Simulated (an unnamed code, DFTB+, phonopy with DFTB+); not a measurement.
# BeS (F-43m): cheap methods against DFT phonons

Wanted: phonons of BeS (F-43m) from tight binding beside DFT, with their cost.

Calculated with the unnamed code; DFT LDA, scalar-relativistic, plane waves, PAW (first level).

The database entry behind the starting cell differs from later determinations by our own check (0.1 to 0.3 % short, probably kX units), so it need not match the best structure at ambient conditions.

**1. The structure**

The structure is cubic, space group F-43m (No. 216). The conventional cell has a = 4.850 Å, b = 4.850 Å, c = 4.850 Å, α = 90.00°, β = 90.00°, γ = 90.00°. Nearest to Be lie 4 S at 2.10 Å. Nearest to S lie 4 Be at 2.10 Å. Farther neighbours and most contacts between anions are not listed.

**2. A probe with smearing**

A cheap run with smearing and empty bands tells whether the crystal has a gap, which sets the smearing width and the k meshes later on.

input.yaml reads:

```yaml
crystal:
  lattice:
    - [-2.425, 0.0, 2.425]
    - [0.0, 2.425, 2.425]
    - [-2.425, 2.425, 0.0]
  atoms:
    - { symbol: Be, position: [0.0, 0.0, 0.0] }
    - { symbol: S, position: [0.25, 0.25, 0.25] }
kpoints:
  mp_grid: { grid: [6, 6, 6] }
hamiltonian:
  xc: lda
scf:
  occupations: { method: gaussian, width: 0.1 }
output:
  forces: true
  stress: true
  eigenvalues: true
```

On the command line:

```sh
dft run input.yaml --threads 2 --pin off --max-ram 5120MiB --backend cpu --events-out ev --progress --plain --runs-dir out
```

Numbers of over 12 decimals in the logs are rounded to 6 here.

The log of the run:

```text
Engine: dft, x86_64-unknown-linux-gnu
Pseudopotentials: kind: paw
Pseudopotential: Be, paw, valence charge 2, recommended cutoff 420 eV (normal), Be.paw
Pseudopotential: S, paw, valence charge 6, recommended cutoff 420 eV (normal), S.paw
Functional definition: SPW92
  exchange = slater_x
  correlation = pw_c
Crystal: 2 atoms, lattice volume = 28.521 Å³
Basis set: ecut = 420 eV, 537 PW (Γ)
Bands: 8, of which v1, the nominal top of the filled ones, is band 4 counted from 1 (3 counted from 0)
Symmetry: 24 space group operations
Space group: F-43m (ITA 216), of the structure as read, at distance tolerance 3.1e-5 Å
k-points: 16 of 216 (time reversal used)
Non-local potential: Be, projectors of the file, l = 0: 2, l = 1: 2, l = 2: 1
Non-local potential: S, projectors of the file, l = 0: 2, l = 1: 2, l = 2: 2
PAW form: soft (Blöchl's): semilocal exchange-correlation on the pseudo side does not see the compensation charge
[...]
E_ewald      = -300.820390
  E_core_change = 0.183485  (= ΣΔE_core)
  E_smearing   = -0.000000  (= −TS)
  E_closure    = -0.000000  (closes the sum)
  Σ components = -960.006369   (vs F -960.006369, Δ=0.00e0)
--- Forces (eV/Å), atoms counted from 1 ---
  atom   1  Be    -0.00000000    -0.00000000    -0.00000000
  atom   2  S     -0.00000000    -0.00000000    -0.00000000
  max |Σ_I F_I| component: 9.95e-17 eV/Å
--- Stress (GPa, compression-positive) ---
       -3.161833      -0.000000       0.000000
       -0.000000      -3.161833       0.000000
        0.000000       0.000000      -3.161833
  P = ⅓ Tr σ = -3.1618 GPa (-31.618 kbar)
--- Band table (eV; the first three rows and the last of 16) ---
  k-point 0: bands = ["-8.5027", "5.1667", "5.1667", "5.1667", "10.6828", "10.6828", "10.6828", "10.8232"]
  k-point 1: bands = ["-8.1903", "3.2507", "4.8350", "4.8350", "10.5729", "11.2486", "11.2486", "12.8577"]
  k-point 2: bands = ["-7.4081", "0.5612", "4.3266", "4.3266", "10.5278", "11.6695", "11.6695", "15.3213"]
  k-point 15: bands = ["-6.2877", "0.5509", "1.7096", "1.9171", "10.1260", "11.6791", "14.9908", "15.4771"]
[key lines of the parts left out:]
SCF converged after 6 iterations
Free energy (F): -960.006369 eV
Fermi energy:    6.614924 eV
```

Run time: 0.97 s. Hardware: 2 threads of AMD EPYC 9R45, shared host; peak memory 0.3 GiB.

Worked out from the results:

- pressure: -3.162 GPa
- gap on the k-mesh: 2.896 eV
- volume per atom: 14.26 Å³

A gap of 2.9 eV opens on this mesh, so the crystal is taken as an insulator; the start stands at -3.2 GPa.

**3. Relaxing the cell and atoms**

Harmonic phonons need atoms free of forces, and the cell at zero pressure is wanted, so the reference level first brings cell and atoms to rest.

input.yaml, the sections that differ from step 2:

```yaml
kpoints:
  mp_grid: { grid: [8, 8, 8] }
scf:
  occupations: { method: gaussian, width: 0.02 }
relax:
  adjacent_minimum: "off"
  f_tol: 0.005
  max_steps: 80
  cell: { stress_tol: 0.05 }
# crystal, hamiltonian, output: as in step 2
```

The log of the run:

```text
[...]
Crystal: 2 atoms, lattice volume = 28.521 Å³
Basis set: ecut = 420 eV, 537 PW (Γ)
Bands: 8, of which v1, the nominal top of the filled ones, is band 4 counted from 1 (3 counted from 0)
Symmetry: 24 space group operations
[...]
k-points: 29 of 512 (time reversal used)
[...]
SCF iter   1: F=—  HF=-960.010335 eV  |F-HF|=—  |Δ(HF+E_count)|=         —  Δρ=4.52e-3  dr2=3.64e-3  ethr=1.77e-3  ⟨swp⟩=5.6  Hψ=1934  notcnv=0
[...]
SCF iter   6: F=-960.009289 eV  HF=-960.009289 eV  |F-HF|=6.09e-9  |Δ(HF+E_count)|=   1.75e-8  Δρ=4.44e-6  dr2=8.10e-9  ethr=8.32e-10  ⟨swp⟩=2.9  Hψ=812  notcnv=0
SCF 1 converged in 6 iterations: F = -960.009289 eV  dr2 = 8.10e-9
[...]
relax step   1: F+E_penalty+E_count = -960.00928947 eV  Δ(F+E_penalty+E_count) = +0.000e0 eV  max|allowed force component| = 3.007e-17 eV/Å  Δτ_max = 0.0000 Å  P = -3.201 GPa  Ω = 28.521 Å³  (6 SCF iters, dr2 threshold 1.00e-7 eV, accepted)
[...]
relax step   2: F+E_penalty+E_count = -960.01720901 eV  Δ(F+E_penalty+E_count) = -7.920e-3 eV  max|allowed force component| = 1.041e-17 eV/Å  Δτ_max = 0.0000 Å  P = -1.398 GPa  Ω = 27.976 Å³  energy of the carried Pulay correction = +4.439e-5 eV  (4 SCF iters, dr2 threshold 2.00e-7 eV, accepted)
[...]
relax step   4: F+E_penalty+E_count = -960.01896339 eV  Δ(F+E_penalty+E_count) = -2.271e-6 eV  max|allowed force component| = 1.966e-17 eV/Å  Δτ_max = 0.0000 Å  P = -0.002 GPa  Ω = 27.586 Å³  energy of the carried Pulay correction = +7.665e-5 eV  (3 SCF iters, dr2 threshold 1.15e-8 eV, accepted)
[...]
relax step   5: F+E_penalty+E_count = -960.01888968 eV  Δ(F+E_penalty+E_count) = +7.371e-5 eV  max|allowed force component| = 2.082e-17 eV/Å  Δτ_max = 0.0000 Å  P = -0.003 GPa  Ω = 27.586 Å³  stress off target by 3.35e-3 GPa  SCF on the basis re-selected at this cell (its energy is not comparable with the rows above)  (4 SCF iters)
basis re-selected at this cell: Δ(F+E_penalty+E_count) = +7.371e-5 eV, ΔP = -0.002 GPa vs the last step (what re-selecting the basis moved, of the pressure what is left beyond the Pulay correction that the steps carried, after the strain that the cell walked since its last selection, with what the two solves' SCF thresholds leave and, on support functions, any second-order correction that the steps lacked; it is no m [...]
SCF converged after 4 iterations
Free energy (F): -960.018890 eV
[...]
Internal energy: -960.018890 eV  (E = F + TS)
E sigma→0 (E₀):  -960.018890 eV
Fermi energy:    6.966589 eV
[...]
--- Stress (GPa, compression-positive) ---
       -0.003350       0.000000       0.000000
        0.000000      -0.003350       0.000000
        0.000000       0.000000      -0.003350
  P = ⅓ Tr σ = -0.0034 GPa (-0.034 kbar)
--- Band table (eV; the first three rows and the last of 29) ---
[...]
--- Relaxed structure (4 steps of the walk, 4 accepted, 1 SCFs on fresh bases) ---
  F+E_penalty+E_count = -960.01888968 eV   max|allowed force component| = 2.082e-17 eV/Å   (the final SCF, on the basis selected at the relaxed cell)
  cell:  # Å, volume = 27.5859 Å³
    - [-2.398201, 0, 2.398201]
    - [0, 2.398201, 2.398201]
    - [-2.398201, 2.398201, 0]
  atoms:
    - { symbol: Be, position: [0, 0, 0] }
    - { symbol: S, position: [0.25, 0.25, 0.25] }
```

Wall time 0.94 s (2 threads); peak memory 0.35 GiB.

The steps of the relaxation:

```
step  energy less that of the first step (eV)  largest force component (eV/Å)  pressure (GPa)  volume (Å³)
   1                                   0.0000                          0.0000           -3.20        28.52
   2                                  -0.0079                          0.0000           -1.40        27.98
   3                                  -0.0097                          0.0000            0.07        27.57
   4                                  -0.0097                          0.0000            0.00        27.59
  5*                                  -0.0096                          0.0000            0.00        27.59
```

Relaxation steps marked * repeat the geometry before them on a plane-wave basis chosen anew for their cell, so energy and pressure can jump there.

The run keeps the 24 symmetry operations that it works with, so distortions that break them were not tested.

```
conventional cell, symmetrised  before  after  change
                         a (Å)   4.850  4.796  -1.1 %
                         b (Å)   4.850  4.796  -1.1 %
                         c (Å)   4.850  4.796  -1.1 %
              volume (Å³/atom)   14.26  13.79  -3.3 %
```

Final coordinates:

```xyz
2
Lattice="-2.3982 0.0000 2.3982 0.0000 2.3982 2.3982 -2.3982 2.3982 0.0000" Properties=species:S:1:pos:R:3 pbc="T T T"
Be    0.0000    0.0000    0.0000
S    -1.1991    1.1991    1.1991
```

Numbers from this step:

| Item | Value |
| --- | --- |
| pressure | -0.003350 GPa |
| gap on the k-mesh | 2.825 eV |
| volume per atom | 13.79 Å³ |

**4. Tight relaxation**

Linear response wants forces and stress near zero, so the relaxation is tightened. Mesh or smearing change with it, which can move the cell a little.

input.yaml, the sections that differ from step 3:

```yaml
crystal:
  lattice:
    - [-2.3982014682, 0.0, 2.3982014682]
    - [0.0, 2.3982014682, 2.3982014682]
    - [-2.3982014682, 2.3982014682, 0.0]
  atoms:
    - { symbol: Be, position: [0.0, 0.0, 0.0] }
    - { symbol: S, position: [0.25, 0.25, 0.25] }
scf:
  occupations: { method: fixed }
relax:
  adjacent_minimum: "off"
  f_tol: 0.001
  max_steps: 60
  cell: { stress_tol: 0.01 }
# kpoints, hamiltonian, output: as in step 3
```

The log of the run:

```text
[...]
Crystal: 2 atoms, lattice volume = 27.586 Å³
Basis set: ecut = 420 eV, 537 PW (Γ)
Bands: 8, of which v1, the nominal top of the filled ones, is band 4 counted from 1 (3 counted from 0)
Symmetry: 24 space group operations
[...]
k-points: 29 of 512 (time reversal used)
[...]
SCF iter   1: F=—  HF=-960.019927 eV  |F-HF|=—  |Δ(HF+E_count)|=         —  Δρ=4.63e-3  dr2=3.63e-3  ethr=1.77e-3  ⟨swp⟩=4.6  Hψ=1676  notcnv=0  defer=44
[...]
SCF iter   6: F=-960.018890 eV  HF=-960.018890 eV  |F-HF|=2.85e-9  |Δ(HF+E_count)|=   1.12e-8  Δρ=3.24e-6  dr2=3.99e-9  ethr=5.80e-10  ⟨swp⟩=4.7  Hψ=1354  notcnv=0
SCF 1 converged in 6 iterations: F = -960.018890 eV  dr2 = 3.99e-9
[...]
relax step   1: F+E_penalty+E_count = -960.01888967 eV  Δ(F+E_penalty+E_count) = +0.000e0 eV  max|allowed force component| = 1.503e-17 eV/Å  Δτ_max = 0.0000 Å  P = -0.004 GPa  Ω = 27.586 Å³  (6 SCF iters, dr2 threshold 1.00e-7 eV, accepted)
[...]
SCF 2 converged in 5 iterations: F = -960.018890 eV  dr2 = 4.41e-13
relax step   2: F+E_penalty+E_count = -960.01888968 eV  Δ(F+E_penalty+E_count) = -1.385e-9 eV  max|allowed force component| = 1.850e-17 eV/Å  Δτ_max = 0.0000 Å  P = -0.003 GPa  Ω = 27.586 Å³  stress off target by 3.35e-3 GPa  SCF on the basis re-selected at this cell (its energy is not comparable with the rows above)  (5 SCF iters)
basis re-selected at this cell: Δ(F+E_penalty+E_count) = -1.385e-9 eV, ΔP = +0.000 GPa vs the last step (what re-selecting the basis moved, of the pressure what is left beyond the Pulay correction that the steps carried, after the strain that the cell walked since its last selection, with what the two solves' SCF thresholds leave and, on support functions, any second-order correction that the steps lacked; it is no m [...]
SCF converged after 5 iterations
Free energy (F): -960.018890 eV
[...]
Internal energy: -960.018890 eV  (E = F + TS)
E sigma→0 (E₀):  -960.018890 eV
Fermi energy:    5.554331 eV
[...]
--- Stress (GPa, compression-positive) ---
       -0.003347      -0.000000       0.000000
       -0.000000      -0.003347       0.000000
        0.000000       0.000000      -0.003347
  P = ⅓ Tr σ = -0.0033 GPa (-0.033 kbar)
--- Band table (eV; the first three rows and the last of 29) ---
[...]
--- Relaxed structure (1 steps of the walk, 1 accepted, 1 SCFs on fresh bases) ---
[...]
cell:  # Å, volume = 27.5859 Å³
    - [-2.3982014682, 0.0, 2.3982014682]
    - [0.0, 2.3982014682, 2.3982014682]
    - [-2.3982014682, 2.3982014682, 0.0]
  atoms:
    - { symbol: Be, position: [0.0, 0.0, 0.0] }
    - { symbol: S, position: [0.25, 0.25, 0.25] }
```

The job ended after 0.46 s (2 threads; peak memory 0.34 GiB; 0.79 s of CPU time).

Little changed from the start: no atom moved by 0.005 Å and no cell edge by 0.1 %.

Numbers from this step:

```yaml
pressure: -0.003347 GPa
```

The pressure is down to 0.003 GPa, small enough for phonons.

(Continued in part 2 of 4.)

[Host names and launcher messages were left out of these logs when they were recorded.]

[Logs are printed without paths, hosts, clocks, repeated set-up lines and the standing remarks that a program may print on its own settings, such as how far it seeks lower states.]

[Hosts, paths, dates, database ids (printed as entryN), source tags and the programs' standing remarks are cut or masked in the printed files.]
